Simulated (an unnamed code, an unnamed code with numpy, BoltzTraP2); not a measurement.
## RbCl: |S| of electrons against n = N_ionised, fitted and tested on a withheld row

System: RbCl, 1 Rb and 1 Cl in the cell, space group Pm-3m. Cell as run: a = 3.785, b = 3.785, c = 3.785 Å, angles 90.0, 90.0, 90.0°, 2 atoms. From the study “RbCl: polar coupling, polarons and model mobilities”.

Method: DFT LDA, scalar-relativistic, plane waves, PAW (unnamed code). Settings shared by all rows: cutoff 420 eV. The relaxation-time mobilities include in-scattering, computed again from the inputs after a first pass without it. The continuum model cannot tell whether a carrier traps itself on a few atoms, as holes do in many halides and oxides. Two models stand side by side: the polaron model dresses the carrier and counts polar modes alone, while the relaxation-time model keeps the bare mass and adds acoustic and impurity scattering, so their mobilities need not agree. Hellwarth's formula also reads low where kT is well under the phonon energy, by about 3kT/2ħω. These are closed-form models on parabolic, isotropic bands, good for trends.

Parabolic valleys; elastic rates added, polar scattering with in-scattering (Rode's ladder).

Computed values, one withheld:

```csv
n = N_ionised (cm⁻³),|S| of electrons (μV/K)
1.000e15,947
1.000e16,750
1.000e17,?
1.000e18,367
1.000e19,187
1.000e20,58
```

**Question.** Fit the rows given and predict the |S| of electrons at n = N_ionised = 1.000e17 cm⁻³.

**Law.** For a non-degenerate semiconductor the Seebeck coefficient moves by (k/e) ln 10 = 198 μV/K for each decade of carriers, a straight line in log10 n. Only rows with |S| over 200 μV/K (a picked bound, near the onset of degeneracy) and past any maximum of |S| are used. In symbols, S = c0 + c1 log10 n, with |S| of electrons in μV/K.

**Fit.** Least squares on 3 rows: the means are 16.3333 for log10 n and 688 for the value; the sums about the means are Sxx = 4.66667 and Sxy = -901. So c1 = Sxy/Sxx = -193.07 and c0 = 688 − c1 × 16.3333 = 3841.5.

| n = N_ionised (cm⁻³) | log10 n | computed | fit | computed − fit |
| --- | --- | --- | --- | --- |
| 1.000e15 | 15 | 947 | 945.5 | 1.5 |
| 1.000e16 | 16 | 750 | 752.4 | -2.4 |
| 1.000e18 | 18 | 367 | 366.2 | 0.8 |

The slope is -193 μV/K a decade, 97 % of the non-degenerate 198.

**Prediction.** At n = N_ionised = 1.000e17 cm⁻³, log10 n = 17, so the law predicts 559.3 μV/K. The computed value is 555 μV/K, 4.3 below the prediction (0.8 % of it). The row lies between fitted rows, so this is an interpolation.

Wall times in the study that this comes from, which may hold more runs than are used here (LDA, RbCl, 2 atoms), all on 2 threads of Arm Neoverse V2, shared host:

| program | run | k-mesh | cutoff | dense mesh | runs | wall time |
| --- | --- | --- | --- | --- | --- | --- |
| unnamed code | SCF | 4×4×4 | 420 eV | – | 1 | 0.38 s |
| unnamed code | cell relaxation | 6×6×6 | 420 eV | – | 3 | 1 to 2.6 s each |
| unnamed code | SCF, dense-mesh levels and bands, from a saved state | 6×6×6 | 420 eV | 18×18×18 | 1 | 3.4 s |
| unnamed code | SCF and states at listed k-points, from a saved state | 6×6×6 | 420 eV | – | 1 | 3.4 s |
| BoltzTraP2 | BoltzTraP2 interpolation and integration | – | – | 18×18×18 | 1 | 4.1 s |
| unnamed code | SCF and states at listed k-points | 6×6×6 | 420 eV | – | 6 | 0.72 to 1.2 s each |
| unnamed code | SCF | 6×6×6 | 420 eV | – | 2 | 1 to 1.6 s each |
| unnamed code | DFPT phonons | 6×6×6 | 420 eV | – | 1 | 7.5 s |

[Launcher and loader lines and one remark on files are left out of these logs.]

[Logs are printed without paths, hosts, clocks, repeated set-up lines and the standing remarks that a program may print on its own settings, such as how far it seeks lower states.]

[Hosts, paths, dates, database ids (printed as entryN), source tags and the programs' standing remarks are cut or masked in the printed files.]
